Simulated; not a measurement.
**The complex V_Na-V_Cl in NaCl (Fm-3m) at charge 0**

Wanted: the geometry of V_Na-V_Cl at charge 0 in NaCl (Fm-3m), and the states that it brings. We take a cell of 54 host atoms with 1 Na and 1 Cl taken out.

Calculated with an electronic-structure code; plane-wave PAW DFT, PBEsol; relaxation and single points of a defect supercell.

## (1) Set-up

The cell holds 52 atoms: 26 Na and 26 Cl. Its edges and angles: a = 11.883 Å, b = 11.883 Å, c = 11.883 Å, α = 60.0°, β = 60.0°, γ = 60.0°. It derives from NaCl (space group Fm-3m). Nearest the centre at fractional (0.583, 0.583, 0.417): Na32 at 3.13 Å, Na44 at 3.13 Å, Na34 at 3.13 Å, Cl31 at 3.13 Å, Na46 at 3.13 Å, Cl43 at 3.13 Å, Cl33 at 3.13 Å, Cl45 at 3.13 Å.

As a file:

```xyz
52
Lattice="0.0000 8.4029 8.4029 8.4029 0.0000 8.4029 8.4029 8.4029 0.0000" Properties=species:S:1:pos:R:3 pbc="T T T"
Na    0.0000    0.0000    0.0000
Cl    2.8010    2.8010    2.8010
Na    2.8010    2.8010    0.0000
Cl    5.6019    5.6019    2.8010
Na    5.6019    5.6019    0.0000
Cl    8.4029    8.4029    2.8010
Na    2.8010    0.0000    2.8010
Cl    5.6019    2.8010    5.6019
Na    5.6019    2.8010    2.8010
Cl    8.4029    5.6019    5.6019
Na    8.4029    5.6019    2.8010
Cl   11.2038    8.4029    5.6019
Na    5.6019    0.0000    5.6019
Cl    8.4029    2.8010    8.4029
Na    8.4029    2.8010    5.6019
Cl   11.2038    5.6019    8.4029
Na   11.2038    5.6019    5.6019
Cl   14.0048    8.4029    8.4029
Na    0.0000    2.8010    2.8010
Cl    2.8010    5.6019    5.6019
Na    2.8010    5.6019    2.8010
Cl    5.6019    8.4029    5.6019
Na    5.6019    8.4029    2.8010
Cl    8.4029   11.2038    5.6019
Na    2.8010    2.8010    5.6019
Cl    5.6019    5.6019    8.4029
Na    5.6019    5.6019    5.6019
Na    8.4029    8.4029    5.6019
Cl   11.2038   11.2038    8.4029
Na    5.6019    2.8010    8.4029
Cl    8.4029    5.6019   11.2038
Na    8.4029    5.6019    8.4029
Cl   11.2038    8.4029   11.2038
Na   11.2038    8.4029    8.4029
Cl   14.0048   11.2038   11.2038
Na    0.0000    5.6019    5.6019
Cl    2.8010    8.4029    8.4029
Na    2.8010    8.4029    5.6019
Cl    5.6019   11.2038    8.4029
Na    5.6019   11.2038    5.6019
Cl    8.4029   14.0048    8.4029
Na    2.8010    5.6019    8.4029
Cl    5.6019    8.4029   11.2038
Na    5.6019    8.4029    8.4029
Cl    8.4029   11.2038   11.2038
Na    8.4029   11.2038    8.4029
Cl   11.2038   14.0048   11.2038
Na    5.6019    5.6019   11.2038
Cl    8.4029    8.4029   14.0048
Cl   11.2038   11.2038   14.0048
Na   11.2038   11.2038   11.2038
Cl   14.0048   14.0048   14.0048
```

Screening for the image-charge correction: ε∞ = 2.56, ε0 = 6.02, from a response run on this crystal (DFPT, PBEsol) at that run's own cell.

The cell's shortest repeat is 11.9 Å.

## (2) Relaxing the atoms, PBEsol

Each atom starts 0.05 Å or so off its site in a random direction: a symmetric start keeps its symmetry, and would miss off-centre moves and Jahn–Teller distortions. Forces are taken at one point at (¼, ¼, ¼).

q0.relax/input.yaml reads:

```yaml
crystal:
  lattice:
    - [0.0, 2.80096063, 2.80096063]
    - [2.80096063, 0.0, 2.80096063]
    - [2.80096063, 2.80096063, 0.0]
  atoms:
    - { symbol: Na, position: [0.0, 0.0, 0.0] }
    - { symbol: Cl, position: [0.5, 0.5, 0.5] }
  supercell: [3, 3, 3]
  defects: [{ vacancy: 50 }, { vacancy: 27 }]
basis:
  ecutwfc: 420
  xc_grid: 2
hamiltonian:
  xc: pbesol
  pseudopotentials: { kind: paw, paw: { folder: soft_1 }, xc_functional: pbe }
kpoints:
  mp_grid: { grid: [1, 1, 1], shift: [0.25, 0.25, 0.25] }
scf:
  occupations: { method: fixed }
  max_iter: 100
output:
  forces: true
  charged_corrections:
    epsilon: 2.56
    static_epsilon: 6.02
    defect_position: [0.583333, 0.583333, 0.416667]
relax:
  f_tol: 0.02
  max_steps: 80
  random_displacement: { amplitude: 0.05, seed: 604 }
checkpoint:
  write: "../q0.relax.run"
  compress: false
  write_wavefunctions: true
  write_every: 100000
```

Launch:

```bash
> dft run input.yaml --threads 4 --pin off --max-ram 7536MiB --backend cpu --events-out ev --progress --plain --runs-dir out
```

Numbers of over 12 decimals in the logs are rounded to 6 here.

The log of the run:

```text
[... repeated set-up lines and file paths are left out, and long positions are rounded to six places ...]
Engine: dft, aarch64-unknown-linux-gnu
Pseudopotentials: kind: paw
Pseudopotential: Na, paw, valence charge 9, recommended cutoff 420 eV (normal), soft_1/Na.paw
Pseudopotential: Cl, paw, valence charge 7, recommended cutoff 420 eV (normal), soft_1/Cl.paw
Functional definition: PBEsol
  exchange = pbesol_x
  correlation = pbesol_c
Crystal: 52 atoms, lattice volume = 1186.628 Å³
Basis set: ecut = 420 eV, 23289 PW (Γ), exchange–correlation on 160×160×160 points (8 copies of the dense FFT grid, shifted against one another)
Bands: 260, of which v1, the nominal top of the filled ones, is band 208 counted from 1 (207 counted from 0)
Symmetry: 1 space group operations
k-points: 1
Non-local potential: Na, projectors of the file, l = 0: 3, l = 1: 2, l = 2: 1
Non-local potential: Cl, projectors of the file, l = 0: 2, l = 1: 2, l = 2: 1
PAW form: soft (Blöchl's): semilocal exchange-correlation on the pseudo side does not see the compensation charge
PAW frozen core: Na, regenerated for the run's functional, and the local potential with it (the file was generated under x = pbe(κ = 0.804, μ = 0.219515), c = pbe(β = 0.066725))
PAW frozen core: Cl, regenerated for the run's functional, and the local potential with it (the file was generated under x = pbe(κ = 0.804, μ = 0.219515), c = pbe(β = 0.066725))
PAW one-centre angular grid: Na, 110 points (default); XC on 64 Gauss nodes
PAW one-centre angular grid: Cl, 110 points (default); XC on 64 Gauss nodes
Initial density: superposition of atomic densities (chi_scale 0.1, normalization cell, long waves kept (reshape's long-wave potential 0.25 eV rms))
Initial wavefunctions: pseudopotential atomic-orbital guess
Functional: x = pbesol(κ = 0.804, μ = 0.123457), c = pbesol(β = 0.046)
SCF iter   1: F=—  HF=-66071.423449 eV  |F-HF|=—  |Δ(HF+E_count)|=         —  Δρ=7.25e-2  dr2=5.33e1  ethr=3.10e-3  ⟨swp⟩=5.0  Hψ=718  notcnv=0  defer=50
preconditioner: auto → Resta (q_TF=auto, 2.291 Å⁻¹)  ε∞=2.9  [insulator: Δε(μ)=2.451 eV  Ē_g=11.250 eV  n_scr=258 (ndim 8)  ℏωp=15.5 eV  f_vac=0.016  ε∞_Penn≈2.9]
SCF iter   2: F=—  HF=-66048.727717 eV  |F-HF|=—  |Δ(HF+E_count)|=    2.27e1  Δρ=2.29e-2  dr2=7.93e0  ethr=3.10e-3  ⟨swp⟩=3.0  Hψ=493  notcnv=0  defer=50
SCF iter   3: F=—  HF=-66045.552758 eV  |F-HF|=—  |Δ(HF+E_count)|=    3.17e0  Δρ=7.19e-3  dr2=8.91e-1  ethr=1.91e-3  ⟨swp⟩=2.0  Hψ=397  notcnv=0  defer=50
SCF iter   4: F=—  HF=-66045.321021 eV  |F-HF|=—  |Δ(HF+E_count)|=   2.32e-1  Δρ=1.09e-3  dr2=2.50e-2  ethr=2.14e-4  ⟨swp⟩=2.0  Hψ=293  notcnv=0  defer=50
SCF iter   5: F=—  HF=-66045.340387 eV  |F-HF|=—  |Δ(HF+E_count)|=   1.94e-2  Δρ=5.73e-4  dr2=3.83e-3  ethr=6.01e-6  ⟨swp⟩=4.0  Hψ=401  notcnv=0  defer=50
SCF iter   6: F=—  HF=-66045.344758 eV  |F-HF|=—  |Δ(HF+E_count)|=   4.37e-3  Δρ=1.13e-4  dr2=4.18e-4  ethr=9.20e-7  ⟨swp⟩=4.0  Hψ=474  notcnv=0  defer=50
SCF iter   7: F=—  HF=-66045.346115 eV  |F-HF|=—  |Δ(HF+E_count)|=   1.36e-3  Δρ=4.88e-5  dr2=6.35e-5  ethr=1.00e-7  ⟨swp⟩=4.0  Hψ=401  notcnv=0  defer=50
SCF iter   8: F=—  HF=-66045.346281 eV  |F-HF|=—  |Δ(HF+E_count)|=   1.65e-4  Δρ=1.57e-5  dr2=5.22e-6  ethr=2.40e-9  ⟨swp⟩=8.0  Hψ=1124  notcnv=0
SCF iter   9: F=-66045.346306 eV  HF=-66045.346305 eV  |F-HF|=8.18e-7  |Δ(HF+E_count)|=   2.46e-5  Δρ=5.08e-6  dr2=3.43e-7  ethr=1.26e-9  ⟨swp⟩=3.0  Hψ=870  notcnv=0
SCF 1 converged in 9 iterations: F = -66045.346306 eV  dr2 = 3.43e-7
  greatest PAW one-centre occupation: 0.999 electrons in one spin orbital (limit 2), on the Na atom at site 27 (counted from 0), in its partial waves of l = 0
relax step   1: F+E_penalty+E_count = -66045.34630607 eV  Δ(F+E_penalty+E_count) = +0.000e0 eV  max|allowed force component| = 5.399e-1 eV/Å  Δτ_max = 0.0000 Å  (9 SCF iters, dr2 threshold 1.00e-5 eV, accepted)
[... the SCF cycles and remarks between the steps are left out from here to the last step ...]
relax step   2: F+E_penalty+E_count = -66045.98416396 eV  Δ(F+E_penalty+E_count) = -6.379e-1 eV  max|allowed force component| = 1.180e-1 eV/Å  Δτ_max = 0.1987 Å  (5 SCF iters, dr2 threshold 1.82e-5 eV, accepted)
relax step   3: F+E_penalty+E_count = -66046.03854970 eV  Δ(F+E_penalty+E_count) = -5.439e-2 eV  max|allowed force component| = 1.236e-2 eV/Å  Δτ_max = 0.0761 Å  (6 SCF iters, dr2 threshold 8.70e-7 eV, accepted)
iter 1 solved again at ethr=3.61e-11 eV; its pass at ethr=3.10e-3 eV (dr2=1.50e-7 eV) is discarded
SCF iter   1: F=—  HF=-66046.038493 eV  |F-HF|=—  |Δ(HF+E_count)|=         —  Δρ=3.16e-6  dr2=1.52e-7  ethr=3.61e-11  ⟨swp⟩=1.0  Hψ=660  notcnv=0  defer=49
SCF iter   2: F=-66046.038550 eV  HF=-66046.038550 eV  |F-HF|=1.15e-7  |Δ(HF+E_count)|=   5.62e-5  Δρ=1.47e-6  dr2=5.02e-8  ethr=2.40e-11  ⟨swp⟩=3.0  Hψ=961  notcnv=0
SCF 4 converged in 2 iterations: F = -66046.038550 eV  dr2 = 5.02e-8
relax step   4: F+E_penalty+E_count = -66046.03854974 eV  Δ(F+E_penalty+E_count) = -3.693e-8 eV  max|allowed force component| = 1.236e-2 eV/Å  Δτ_max = 0.0000 Å  (2 SCF iters, accepted)
NSCF: frozen V_eff on 1 k-points
the search or the solves at the SCF's close may have found levels that the self-consistency loop had missed (the run counts none). By its estimate they hold under 1e-12 electrons; where the run keeps them, the occupations were computed again with them
the band table was solved once a step of the walk had ended and its energy, with any forces and stress, was formed, with the checks that follow a solve (1327 applications of the Hamiltonian). They found nothing against the state; [...]
SCF converged after 2 iterations
Free energy (F): -66046.038550 eV
Harris-Foulkes:  -66046.038550 eV  (|F-HF|=1.15e-7)
Internal energy: -66046.038550 eV  (E = F + TS)
E sigma→0 (E₀):  -66046.038550 eV
Fermi energy:    1.053354 eV
--- Per-component energies (eV) ---
  E_band       = -6157.422584
  E_kinetic    = 6937.038560
  E_local      = -45141.109081  (includes V_loc(G=0)·N_el)
  E_nonlocal   = 8070.622892
  E_hartree    = 15431.896924
  E_xc         = -3731.057587
  E_vxc        = -4265.397920  (∫ρ·V_xc dr)
  E_paw        = -24054.719188  (= ΣΔE_a)
  E_vpaw       = -2622.379144  (= ΣTr[D̂ρ^β])
  E_aug_tail   = 0.003382  (compensation charges beyond the density's cutoff)
  E_ewald      = -23562.175729
  E_core_change = 3.461276  (= ΣΔE_core)
  E_smearing   = -0.000000  (= −TS)
  E_closure    = 0.000000  (closes the sum)
  Σ components = -66046.038550   (vs F -66046.038550, Δ=0.00e0)
--- Forces (eV/Å), atoms counted from 1 ---
  atom   1  Na    -0.00022646    -0.00147098    -0.00212381
  atom   2  Cl    -0.00209795    -0.00038514    -0.00003394
  [... 23 atoms left out ...]
  atom  26  Cl     0.00175871     0.00059345     0.00491055
  [... 4 atoms left out ...]
  atom  31  Cl    -0.00218925    -0.00530930     0.00157816
  atom  32  Na     0.00027591     0.01235722    -0.00543087
  atom  33  Cl     0.00634768    -0.00027894     0.00084576
  atom  34  Na    -0.01163275     0.00242999    -0.00295212
  [... 8 atoms left out ...]
  atom  43  Cl    -0.00239841    -0.00011564     0.00090873
  atom  44  Na     0.01174455    -0.00197201    -0.00624978
  atom  45  Cl     0.00131556     0.00629465    -0.00077678
  atom  46  Na     0.00025720    -0.00921805    -0.00550304
  [... 1 atom left out ...]
  atom  48  Na    -0.00136418     0.00157325     0.00264211
  [... 4 atoms left out ...]
  max |Σ_I F_I| component: 2.42e-5 eV/Å
--- Band table (eV) ---
  k-point 0: bands = ["-48.0096", "-47.9340", "-47.9322", "-47.9318", [... 252 left out ...] "10.6605", "10.6701", "10.6898", "10.7598"]
--- Relaxed structure (4 steps of the walk, 4 accepted, 0 SCFs on fresh bases) ---
  F+E_penalty+E_count = -66046.03854974 eV   max|allowed force component| = 1.236e-2 eV/Å
  atoms:
    - { symbol: Na, position: [-0.003650, -0.003282, 0.003109] }
    - { symbol: Cl, position: [0.166774, 0.167122, 0.166464] }
    [... 23 atoms left out ...]
    - { symbol: Cl, position: [0.499956, 0.500120, 0.171125] }
    [... 4 atoms left out ...]
    - { symbol: Cl, position: [0.491682, 0.838166, 0.161883] }
    - { symbol: Na, position: [0.323966, 0.683947, 0.315881] }
    - { symbol: Cl, position: [0.491697, 0.838100, 0.507812] }
    - { symbol: Na, position: [0.323827, 0.683932, 0.675450] }
    [... 8 atoms left out ...]
    - { symbol: Cl, position: [0.837967, 0.491901, 0.161544] }
    - { symbol: Na, position: [0.683782, 0.324214, 0.315892] }
    - { symbol: Cl, position: [0.837892, 0.492188, 0.507407] }
    - { symbol: Na, position: [0.683549, 0.324621, 0.675171] }
    [... 1 atom left out ...]
    - { symbol: Na, position: [0.667705, 0.668285, 0.003931] }
    [... 4 atoms left out ...]
```

The job ended after 53 s (4 threads of Arm Neoverse V2, shared host; peak memory 1.9 GiB; 3.4 min of CPU time).

Step by step:

| step | energy less that of the first step (eV) | largest force component (eV/Å) |
| --- | --- | --- |
| 1 | 0.0000 | 0.5399 |
| 2 | -0.6379 | 0.1180 |
| 3 | -0.6922 | 0.0124 |
| 4 | -0.6922 | 0.0124 |

The atoms that moved most (Å, from the sites as typed, ahead of the random displacement, the mean shift of all atoms taken out):

```csv
atom,dx,dy,dz,length
Na44,-0.221,0.002,0.065,0.231
Na32,0.000,-0.221,0.064,0.230
Na34,0.221,-0.001,0.063,0.229
Na46,0.000,0.218,0.066,0.228
Na28,-0.001,0.000,-0.222,0.222
Cl43,-0.109,0.000,-0.032,0.114
Cl33,0.107,0.000,-0.032,0.112
Cl31,0.002,-0.105,-0.032,0.110
```

The largest force component ends at 0.0124 eV/Å, within the tolerance of 0.02 eV/Å. The energy fell by 0.69 eV, counted from the randomly displaced start.

The atoms nearest to the centre after the run:

```
atom  distance (Å)
Cl45         3.210
Cl33         3.214
Cl31         3.218
Cl43         3.219
Na46         3.295
Na34         3.302
Na44         3.305
Na32         3.307
```

[end of part 1 of 2]

[Logs are printed without paths, hosts, clocks, repeated set-up lines and the standing remarks that a program may print on its own settings, such as how far it seeks lower states.]

[Hosts, paths, dates, database ids (printed as entryN), source tags and the programs' standing remarks are cut or masked in the printed files.]

[A defect's name tells the site on which it was built; relaxed atoms can leave that site.]

[For some hosts the program warned that the k-mesh of the response run may be too coarse for force constants and the static dielectric constant; such warnings are not shown here.]
